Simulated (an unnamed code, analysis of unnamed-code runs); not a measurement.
# monolayer MgI2 with I_Mg, part 2 of 2

Question: what does I_Mg cost in monolayer MgI2, which spin state does it take, and where do its states lie against the vacuum level? Model: a cell of 27 host atoms with 1 Mg taken out and 1 I put in, with vacuum above and below.

unnamed code; plane-wave PAW DFT, PBEsol; supercells relaxed in a periodic cell with vacuum, the primitive cell and the final single points with the Coulomb interaction cut along the normal.

So far. Step 4 (Band edges against the vacuum level): No search for the edges ended, so they are those of this mesh alone, and the true gap can be smaller. The valence top lies 6.39 eV and the conduction bottom 2.77 eV below the vacuum level: a gap of 3.62 eV.

### 5. Relaxing the neutral defect

Level of this step: plane-wave PAW DFT, PBEsol, fully periodic cell with vacuum; relaxation of a defect in a monolayer at fixed charge, a uniform background where charged; PAW set soft_1 (unnamed code).

Atoms start from random displacements, so no symmetry is imposed. The relaxation runs in a plain periodic cell, 17 Å high against 34 Å with the cut-off, with 14 Å between the perfect sheet and its image; that is cheaper, but a defect with a dipole feels the field of its images there. The electron count is odd, and the moment is held at 1 μB.

Contents of q0_M1.relax/input.yaml:

```yaml
crystal:
  lattice:
    - [12.38795382, 0.0, 0.0]
    - [-6.19397691, 10.72828271, 0.0]
    - [0.0, 0.0, 17.0]
  atoms:
    - { symbol: Mg, position: [0.11111111, 0.22222222, 0.5] }
    - { symbol: I, position: [0.0, 0.0, 0.59812225] }
    - { symbol: I, position: [0.22222222, 0.11111111, 0.40187775] }
    - { symbol: Mg, position: [0.11111111, 0.55555556, 0.5] }
    - { symbol: I, position: [0.0, 0.33333333, 0.59812225] }
    - { symbol: I, position: [0.22222222, 0.44444444, 0.40187775] }
    - { symbol: Mg, position: [0.11111111, 0.88888889, 0.5] }
    - { symbol: I, position: [0.0, 0.66666667, 0.59812225] }
    - { symbol: I, position: [0.22222222, 0.77777778, 0.40187775] }
    - { symbol: Mg, position: [0.44444444, 0.22222222, 0.5] }
    - { symbol: I, position: [0.33333333, 0.0, 0.59812225] }
    - { symbol: I, position: [0.55555556, 0.11111111, 0.40187775] }
    - { symbol: I, position: [0.44444444, 0.55555556, 0.5] }
    - { symbol: I, position: [0.33333333, 0.33333333, 0.59812225] }
    - { symbol: I, position: [0.55555556, 0.44444444, 0.40187775] }
    - { symbol: Mg, position: [0.44444444, 0.88888889, 0.5] }
    - { symbol: I, position: [0.33333333, 0.66666667, 0.59812225] }
    - { symbol: I, position: [0.55555556, 0.77777778, 0.40187775] }
    - { symbol: Mg, position: [0.77777778, 0.22222222, 0.5] }
    - { symbol: I, position: [0.66666667, 0.0, 0.59812225] }
    - { symbol: I, position: [0.88888889, 0.11111111, 0.40187775] }
    - { symbol: Mg, position: [0.77777778, 0.55555556, 0.5] }
    - { symbol: I, position: [0.66666667, 0.33333333, 0.59812225] }
    - { symbol: I, position: [0.88888889, 0.44444444, 0.40187775] }
    - { symbol: Mg, position: [0.77777778, 0.88888889, 0.5] }
    - { symbol: I, position: [0.66666667, 0.66666667, 0.59812225] }
    - { symbol: I, position: [0.88888889, 0.77777778, 0.40187775] }
basis:
  ecutwfc: 420
  xc_grid: 2
hamiltonian:
  xc: pbesol
  pseudopotentials: { kind: paw, paw: { folder: soft_1 }, xc_functional: pbe }
kpoints:
  mp_grid: { grid: [2, 2, 1] }
magnetization:
  spin_polarized: true
  initial_magnetization: 1
  spin_locking: { lock_magnetization: hard }
scf:
  occupations: { method: fixed }
  max_iter: 80
output:
  forces: true
relax:
  f_tol: 0.03
  max_steps: 80
  random_displacement: { amplitude: 0.05, seed: 4068 }
```

On the command line:

```console
dft run input.yaml --threads 32 --pin off --max-ram 84787MiB --backend cuda --events-out ev --progress --plain --runs-dir out --max-vram 78GiB
```

Numbers of over 12 decimals in the logs are rounded to 6 here.

The program printed:

```text
[... repeated set-up lines and file paths are left out, and long positions are rounded to six places ...]
[...]
Crystal: 27 atoms, lattice volume = 2259.325 Å³
Basis set: ecut = 420 eV, 44211 PW (Γ), exchange–correlation on 180×180×240 points (8 copies of the dense FFT grid, shifted against one another)
Bands: 243, of which v1, the nominal top of the filled ones, is band 202 counted from 1 (201 counted from 0)
Symmetry: 1 space group operations
k-points: 4
[...]
Starting moments: Σ|m| = 1 μB on 27 of 27 sites
[...]
iter 1 solved again at ethr=1.19e-3 eV; its pass at ethr=3.10e-3 eV (dr2=4.81e0 eV) is discarded
SCF iter   1: F=—  HF=-156534.168047 eV  |F-HF|=—  |Δ(HF+E_count)|=         —  Δρ=5.49e-3 (↑5.49e-3 ↓5.39e-3)  dr2=4.69e0  dr2_m=6.82e-2  M=1.000 μB ∫|m|=1.019 μB  β_m=0.30  ethr=1.19e-3  ⟨swp⟩=2.0  Hψ=8212  notcnv=0  defer=292
[...]
spin=Collinear: Resta preconditioning applied to the charge; magnetization (m = ρ↑ − ρ↓) channel mixes plain (no charge-response kernel on spin).
SCF iter   2: F=—  HF=-156533.364575 eV  |F-HF|=—  |Δ(HF+E_count)|=   8.03e-1  Δρ=4.10e-3 (↑4.10e-3 ↓3.86e-3)  dr2=2.42e0  dr2_m=3.56e-2  M=1.000 μB ∫|m|=1.021 μB  β_m=0.48  ethr=1.16e-3  ⟨swp⟩=3.0  Hψ=1738  notcnv=0  defer=316
[...]
SCF iter  21: F=-156533.007387 eV  HF=-156533.007387 eV  |F-HF|=2.04e-8  |Δ(HF+E_count)|=   2.10e-7  Δρ=1.95e-6 (↑1.78e-6 ↓1.95e-6)  dr2=7.65e-8  dr2_m=6.80e-8  M=1.000 μB ∫|m|=2.356 μB  ethr=8.03e-11  ⟨swp⟩=3.0  Hψ=4120  notcnv=0
SCF 1 converged in 21 iterations: F = -156533.007387 eV  dr2 = 7.65e-8
[...]
relax step   1: F+E_penalty+E_count = -156533.00738691 eV  Δ(F+E_penalty+E_count) = +0.000e0 eV  max|allowed force component| = 1.724e0 eV/Å  Δτ_max = 0.0000 Å  (21 SCF iters, dr2 threshold 2.25e-5 eV, accepted)
[...]
relax step   2: F+E_penalty+E_count = -156534.54141858 eV  Δ(F+E_penalty+E_count) = -1.534e0 eV  max|allowed force component| = 6.401e-1 eV/Å  Δτ_max = 0.1971 Å  (7 SCF iters, dr2 threshold 1.00e-4 eV, accepted)
relax step   5: F+E_penalty+E_count = -156535.00408107 eV  Δ(F+E_penalty+E_count) = -6.561e-2 eV  max|allowed force component| = 5.667e-1 eV/Å  Δτ_max = 0.0656 Å  (9 SCF iters, dr2 threshold 8.58e-6 eV, accepted)
relax step   8: F+E_penalty+E_count = -156535.34591854 eV  Δ(F+E_penalty+E_count) = -1.123e-1 eV  max|allowed force component| = 1.438e-1 eV/Å  Δτ_max = 0.0973 Å  (11 SCF iters, accepted)
relax step  11: F+E_penalty+E_count = -156535.32176292 eV  Δ(F+E_penalty+E_count) = +4.852e-2 eV  max|allowed force component| = 2.960e-1 eV/Å  Δτ_max = 0.2000 Å  (10 SCF iters, rejected (line search))
[...]
relax step  14: F+E_penalty+E_count = -156535.38373847 eV  Δ(F+E_penalty+E_count) = -2.468e-3 eV  max|allowed force component| = 6.269e-2 eV/Å  Δτ_max = 0.0743 Å  (8 SCF iters, dr2 threshold 2.12e-6 eV, accepted)
[...]
SCF 16 converged in 8 iterations: F = -156535.387333 eV  dr2 = 1.46e-9
[...]
Free energy (F): -156535.387333 eV
[...]
Internal energy: -156535.387333 eV  (E = F + TS)
E sigma→0 (E₀):  -156535.387333 eV
Fermi energy:    -0.816883 (↑ -0.816883, ↓ -1.011244) eV
[...]
--- Forces (eV/Å), atoms counted from 1 ---
  atom   1  Mg     0.00278137    -0.00017500     0.00164764
  atom   2  I      0.00022671     0.00652221    -0.00466508
  atom   3  I     -0.00471329    -0.00127300     0.00299037
  atom   4  Mg     0.00206623     0.00173935     0.00186147
  atom   5  I     -0.00434676     0.00088329    -0.00043162
  atom   6  I      0.00467476     0.00592690     0.00367174
  atom   7  Mg     0.00082900    -0.00078772    -0.00114755
  atom   8  I      0.00517551    -0.00568224    -0.00447926
  atom   9  I      0.00197792    -0.00301819     0.00218461
  atom  10  Mg     0.00050318    -0.00010708     0.00126720
  atom  11  I     -0.00161270    -0.00148921     0.00020422
  atom  12  I      0.00021953     0.00456943    -0.00001154
  atom  13  I     -0.00067558    -0.00103996     0.00101075
  atom  14  I      0.00051478     0.00446966    -0.00573316
  atom  15  I      0.01054153    -0.00434287    -0.00113512
  atom  16  Mg    -0.00086631    -0.00310762     0.00023150
  atom  17  I     -0.01024534     0.00346588     0.00042929
  atom  18  I     -0.00154789    -0.00603200     0.00304192
  atom  19  Mg     0.00004394     0.00128964     0.00067865
  atom  20  I      0.00529231     0.00351796    -0.00277869
  atom  21  I      0.00198594    -0.00342569     0.00532370
  atom  22  Mg    -0.00130288    -0.00342493    -0.00139652
  atom  23  I     -0.00319663     0.00403959    -0.00394465
  atom  24  I     -0.00490717     0.00339806     0.00477986
  atom  25  Mg    -0.00363733    -0.00184267    -0.00105413
  atom  26  I     -0.00491488    -0.00534481    -0.00239862
  atom  27  I      0.00513888     0.00126916    -0.00011616
  max |Σ_I F_I| component: 3.08e-5 eV/Å
--- Relaxed structure (16 steps of the walk, 14 accepted, 0 SCFs on fresh bases) ---
  F+E_penalty+E_count = -156535.38733300 eV   max|allowed force component| = 1.054e-2 eV/Å
  atoms:
    - { symbol: Mg, position: [0.114199, 0.220548, 0.507926] }
    - { symbol: I, position: [-0.009121, -0.010628, 0.596624] }
    - { symbol: I, position: [0.223396, 0.111273, 0.406125] }
    - { symbol: Mg, position: [0.104153, 0.550439, 0.492159] }
    - { symbol: I, position: [0.001417, 0.337169, 0.598922] }
    - { symbol: I, position: [0.189875, 0.424400, 0.391757] }
    - { symbol: Mg, position: [0.109773, 0.886675, 0.499158] }
    - { symbol: I, position: [0.008959, 0.665406, 0.599070] }
    - { symbol: I, position: [0.219399, 0.775900, 0.396899] }
    - { symbol: Mg, position: [0.434667, 0.213440, 0.515732] }
    - { symbol: I, position: [0.332523, -0.020110, 0.597506] }
    - { symbol: I, position: [0.555369, 0.130651, 0.402606] }
    - { symbol: I, position: [0.443937, 0.555308, 0.500024] }
    - { symbol: I, position: [0.305513, 0.279804, 0.622537] }
    - { symbol: I, position: [0.553080, 0.438732, 0.409357] }
    - { symbol: Mg, position: [0.453271, 0.897225, 0.484387] }
    - { symbol: I, position: [0.334814, 0.671824, 0.590776] }
    - { symbol: I, position: [0.582472, 0.830862, 0.377631] }
    - { symbol: Mg, position: [0.778043, 0.223815, 0.501012] }
    - { symbol: I, position: [0.664402, -0.000831, 0.594038] }
    - { symbol: I, position: [0.896928, 0.121144, 0.403516] }
    - { symbol: Mg, position: [0.783715, 0.560126, 0.508040] }
    - { symbol: I, position: [0.668489, 0.334580, 0.603291] }
    - { symbol: I, position: [0.878932, 0.445211, 0.401129] }
    - { symbol: Mg, position: [0.773751, 0.890059, 0.492231] }
    - { symbol: I, position: [0.697906, 0.686065, 0.608378] }
    - { symbol: I, position: [0.886381, 0.773280, 0.401242] }
```

Run time: 21 s. Hardware: 1 × NVIDIA GB200 with 32 threads of Arm Neoverse V2, shared host; peak memory 1.5 GiB; 1.9 min of CPU time.

In the next tables energies count from the displaced start, and moves from the positions in the input.

The steps of the relaxation:

| step | energy less that of the first step (eV) | largest force component (eV/Å) |
| --- | --- | --- |
| 1 | 0.0000 | 1.7242 |
| 2 | -1.5340 | 0.6401 |
| 3 | -1.9176 | 0.1329 |
| 4 | -1.9311 | 0.3705 |
| 5 | -1.9967 | 0.5667 |
| 6 | -2.2262 | 0.4602 |
| 7 | -2.2082 | 0.5363 |
| 8 | -2.3385 | 0.1438 |
| 9 | -2.3524 | 0.0334 |
| 10 | -2.3629 | 0.0444 |
| 11 | -2.3144 | 0.2960 |
| 12 | -2.3731 | 0.0512 |
| 13 | -2.3739 | 0.0486 |
| 14 | -2.3764 | 0.0627 |
| 15 | -2.3782 | 0.0335 |
| 16 | -2.3799 | 0.0105 |

Relaxation steps 7, 11 were tried and not accepted.

The atoms that moved most (Å, from the sites as typed, ahead of the random displacement, the mean shift of all atoms taken out):

| atom | dx | dy | dz | length |
| --- | --- | --- | --- | --- |
| I18 | 0.009 | 0.573 | -0.414 | 0.706 |
| I14 | -0.009 | -0.571 | 0.414 | 0.705 |
| I6 | -0.272 | -0.212 | -0.173 | 0.386 |
| I26 | 0.271 | 0.211 | 0.173 | 0.385 |
| Mg16 | 0.062 | 0.092 | -0.267 | 0.289 |
| Mg10 | -0.062 | -0.091 | 0.266 | 0.288 |
| I11 | 0.119 | -0.213 | -0.012 | 0.244 |
| I12 | -0.119 | 0.213 | 0.011 | 0.244 |

The relaxed structure:

```xyz
27
Lattice="12.3880 0.0000 0.0000 -6.1940 10.7283 0.0000 0.0000 0.0000 17.0000" Properties=species:S:1:pos:R:3
Mg    0.0486    2.3661    8.6348
I    -0.0471   -0.1140   10.1425
I     2.0783    1.1937    6.9040
Mg   -2.1192    5.9053    8.3667
I    -2.0708    3.6173   10.1816
I    -0.2765    4.5531    6.6599
Mg   -4.1322    9.5126    8.4857
I    -4.0105    7.1387   10.1842
I    -2.0880    8.3241    6.7473
Mg    4.0626    2.2898    8.7674
I     4.2438   -0.2157   10.1577
I     6.0707    1.4017    6.8444
I     2.0599    5.9575    8.5003
I     2.0516    3.0018   10.5832
I     4.1340    4.7068    6.9591
Mg    0.0577    9.6256    8.2346
I    -0.0136    7.2075   10.0433
I     2.0693    8.9137    6.4197
Mg    8.2520    2.4012    8.5172
I     8.2357   -0.0089   10.0987
I    10.3608    1.2996    6.8598
Mg    6.2391    6.0092    8.6367
I     6.2088    3.5895   10.2559
I     8.1305    4.7763    6.8192
Mg    4.0722    9.5488    8.3679
I     4.3962    7.3604   10.3425
I     6.1908    8.2960    6.8211
```

The atoms nearest to the centre after the run:

| atom | distance (Å) |
| --- | --- |
| I13 | 0.005 |
| I15 | 2.868 |
| I17 | 2.873 |
| I26 | 3.285 |
| I6 | 3.293 |
| I18 | 3.613 |
| I14 | 3.618 |
| Mg25 | 4.114 |
| Mg1 | 4.123 |

With the common shift of the atoms taken out, the largest displacement is 0.71 Å, and the sheet with its defect is 0.83 Å thicker than the perfect one.

### 6. Energies and states on the vacuum scale

Single points with the cut-off give energies without the images along the normal, and levels against the vacuum; the images in the plane remain.

The cell differs from the one that the last finished run ended in (c 17.000 → 34.000 Å).

Contents of q0_M1.point.pbesol/input.yaml:

```yaml
crystal:
  lattice:
    - [12.38795382, 0.0, 0.0]
    - [-6.19397691, 10.72828271, 0.0]
    - [0.0, 0.0, 34.0]
  atoms:
    - { symbol: Mg, position: [0.11419898, 0.22054835, 0.50396307] }
    - { symbol: I, position: [-0.00912138, -0.01062753, 0.54831207] }
[... 3 atom lines left out ...]
    - { symbol: I, position: [0.18987509, 0.42440001, 0.44587851] }
[... 6 atom lines left out ...]
    - { symbol: I, position: [0.44393678, 0.55530828, 0.50001189] }
[... 1 atom line left out ...]
    - { symbol: I, position: [0.55307992, 0.4387318, 0.45467853] }
[... 1 atom line left out ...]
    - { symbol: I, position: [0.3348139, 0.67182397, 0.54538807] }
    - { symbol: I, position: [0.58247168, 0.83086181, 0.43881567] }
[... 7 atom lines left out ...]
    - { symbol: I, position: [0.69790605, 0.68606507, 0.55418904] }
    - { symbol: I, position: [0.88638095, 0.77327959, 0.45062105] }
  periodic: [true, true, false]
basis:
  ecutwfc: 420
  xc_grid: 2
hamiltonian:
  xc: pbesol
  pseudopotentials: { kind: paw, paw: { folder: soft_1 }, xc_functional: pbe }
kpoints:
  mp_grid: { grid: [2, 2, 1] }
magnetization:
  spin_polarized: true
  initial_magnetization: 1
  spin_locking: { lock_magnetization: hard }
scf:
  occupations: { method: fixed }
  max_iter: 80
output:
  forces: true
  eigenvalues: true
  eigenstates: { localisation: true }
  populations: true
  dos: { e_range: [-4, 4], de: 0.05, method: smearing }
checkpoint:
  write: "../q0_M1.point.pbesol.run"
  compress: false
  write_wavefunctions: false
  write_every: 100000
```

The program printed:

```text
[...]
Crystal: 27 atoms, lattice volume = 4518.650 Å³
Basis set: ecut = 420 eV, 88475 PW (Γ), exchange–correlation on 180×180×480 points (8 copies of the dense FFT grid, shifted against one another)
Bands: 243, of which v1, the nominal top of the filled ones, is band 202 counted from 1 (201 counted from 0)
[...]
k-points: 4
[...]
SCF iter   2: F=—  HF=-156535.766351 eV  |F-HF|=—  |Δ(HF+E_count)|=    1.20e0  Δρ=2.69e-3 (↑2.69e-3 ↓2.58e-3)  dr2=1.60e0  dr2_m=4.23e-2  M=1.000 μB ∫|m|=1.041 μB  β_m=0.45  ethr=1.38e-3  ⟨swp⟩=3.4  H [...]
[...]
SCF iter   6: F=—  HF=-156535.386038 eV  |F-HF|=—  |Δ(HF+E_count)|=   4.79e-4  Δρ=4.11e-5 (↑4.11e-5 ↓4.01e-5)  dr2=1.94e-4  dr2_m=1.31e-5  M=1.000 μB ∫|m|=1.097 μB  β_m=0.57  ethr=4.84e-7  ⟨swp⟩=3.0   [...]
[...]
SCF iter  11: F=—  HF=-156535.387316 eV  |F-HF|=—  |Δ(HF+E_count)|=   1.83e-7  Δρ=4.66e-7 (↑4.66e-7 ↓4.58e-7)  dr2=3.93e-8  dr2_m=6.20e-9  M=1.000 μB ∫|m|=1.099 μB  β_m=0.54  ethr=2.48e-11  ⟨swp⟩=37.9 [...]
[...]
SCF 1 converged in 13 iterations: F = -156535.387316 eV  dr2 = 8.44e-10
[...]
SCF converged after 13 iterations
[...]
--- Löwdin populations: 27 sites ---
[...]
spilling = 0.004998 (of n_electrons = 403.000000)
[...]
```

Elapsed: 11 s, on 1 × NVIDIA GB200 with 32 threads; peak memory 5 GiB.

With the cut-off the largest force on the relaxed structure is 0.011 eV/Å, so the structure stays at rest.

States next to the filling edge at the first k-point, on the run's own zero (eigenstates.tsv). The participation number counts the atoms that a state is spread over, of 27; bands count from 0.

| spin | band | energy (eV) | occupation | participation | largest share on | share |
| --- | --- | --- | --- | --- | --- | --- |
| down | 195 | -6.648 | 1.00 | 13.2 | I20 | 0.11 |
| down | 196 | -6.540 | 1.00 | 9.9 | I18 | 0.18 |
| down | 197 | -6.495 | 1.00 | 19.0 | I20 | 0.08 |
| down | 198 | -6.329 | 1.00 | 18.7 | I13 | 0.10 |
| down | 199 | -6.135 | 1.00 | 7.2 | I14 | 0.20 |
| down | 200 | -5.806 | 1.00 | 4.3 | I18 | 0.29 |
| down | 201 | -5.360 | 0.00 | 4.3 | I13 | 0.30 |
| down | 202 | -4.490 | 0.00 | 3.7 | I13 | 0.37 |
| down | 203 | -2.393 | 0.00 | 21.0 | Mg4 | 0.08 |
| down | 204 | -2.331 | 0.00 | 10.6 | Mg7 | 0.19 |
| down | 205 | -2.268 | 0.00 | 16.2 | Mg4 | 0.15 |
| up | 196 | -6.547 | 1.00 | 10.2 | I18 | 0.18 |
| up | 197 | -6.508 | 1.00 | 18.8 | I20 | 0.08 |
| up | 198 | -6.366 | 1.00 | 19.1 | I13 | 0.10 |
| up | 199 | -6.203 | 1.00 | 6.8 | I14 | 0.22 |
| up | 200 | -5.896 | 1.00 | 5.0 | I13 | 0.26 |
| up | 201 | -5.663 | 1.00 | 5.9 | I13 | 0.25 |
| up | 202 | -4.561 | 0.00 | 3.7 | I13 | 0.36 |
| up | 203 | -2.403 | 0.00 | 20.6 | Mg4 | 0.09 |
| up | 204 | -2.334 | 0.00 | 10.9 | Mg7 | 0.19 |
| up | 205 | -2.282 | 0.00 | 15.8 | Mg4 | 0.14 |
| up | 206 | -2.274 | 0.00 | 18.8 | Mg22 | 0.11 |

Under PBEsol at the first k-point of a 2×2×1 Γ-centred mesh, the highest filled state is spin up, spread over 6 of 27 atoms, and the lowest empty one, 0.30 eV above it, is spin down, spread over 4 of 27 atoms.

The largest moments in the atoms' spheres: I13 0.24, I6 0.17, I26 0.17, I21 0.02, I2 0.02, I18 0.02 μB.

Formation energy from total energies, with Mg (hcp) and I (solid I2 (Cmce)) as references:

| total moment (μB) | formation energy (eV) |
| --- | --- |
| 1 | 4.92 |

At the limits that the elements set: 1.75 eV (I-rich) and 6.51 eV (Mg-rich); other compounds of these elements are not counted.

Levels in the gap that spread over about a quarter of the atoms at most (wider ones, and those within about 0.1 eV of an edge, are left out):

| spin | occupation | above the perfect sheet's valence top (eV) | atoms it spreads over |
| --- | --- | --- | --- |
| down | 1.00 | 0.25 | 7.2 |
| down | 1.00 | 0.58 | 4.3 |
| down | 0.00 | 1.03 | 4.3 |
| down | 0.00 | 1.90 | 3.7 |
| up | 1.00 | 0.18 | 6.8 |
| up | 1.00 | 0.49 | 5.0 |
| up | 1.00 | 0.72 | 5.9 |
| up | 0.00 | 1.83 | 3.7 |

### 7. Outcome

| Quantity | Value |
| --- | --- |
| valence top of the perfect sheet below vacuum | 6.39 eV |
| gap of the perfect sheet (PBEsol), on this mesh alone | 3.62 eV |
| largest displacement, common shift taken out | 0.71 Å |
| atoms nearest to the centre | I 0.01, I 2.87, I 2.87, I 3.28, I 3.29, I 3.61, I 3.62 Å |
| formation energy, elements as references (PBEsol) | 4.92 eV |
| moment of the lowest state among those obtained | 1 μB |
| levels over 0.1 eV inside the gap, on about a quarter of the atoms or fewer | 8 |

**Reading.** Under PBEsol the neutral defect costs 4.92 eV against the perfect sheet and the elements' reference phases, with the moment held at 1 μB, the only one obtained. 8 localised Kohn–Sham levels lie inside the gap, counting those on about a quarter of the atoms or fewer and clear of the band edges; the highest filled one is 0.72 eV above the valence top; the lowest empty one is 2.59 eV below the conduction bottom. Limits: the images lie 12.4 Å apart in the plane; semilocal functionals make the gap too small and spread bound carriers; Kohn–Sham levels are not transition levels, and excitons, strong in sheets, are left out; spin–orbit coupling, which matters for the heavy atoms here, is left out; a free-standing sheet, no substrate.

[Logs are printed without paths, hosts, clocks, repeated set-up lines and the standing remarks that a program may print on its own settings, such as how far it seeks lower states.]

[Hosts, paths, dates, database ids (printed as entryN), source tags and the programs' standing remarks are cut or masked in the printed files.]

[Maps of the electrostatic potential energy from the unnamed code leave out the sawtooth potential of an applied field or a dipole correction, so their vacuum need not be flat.]
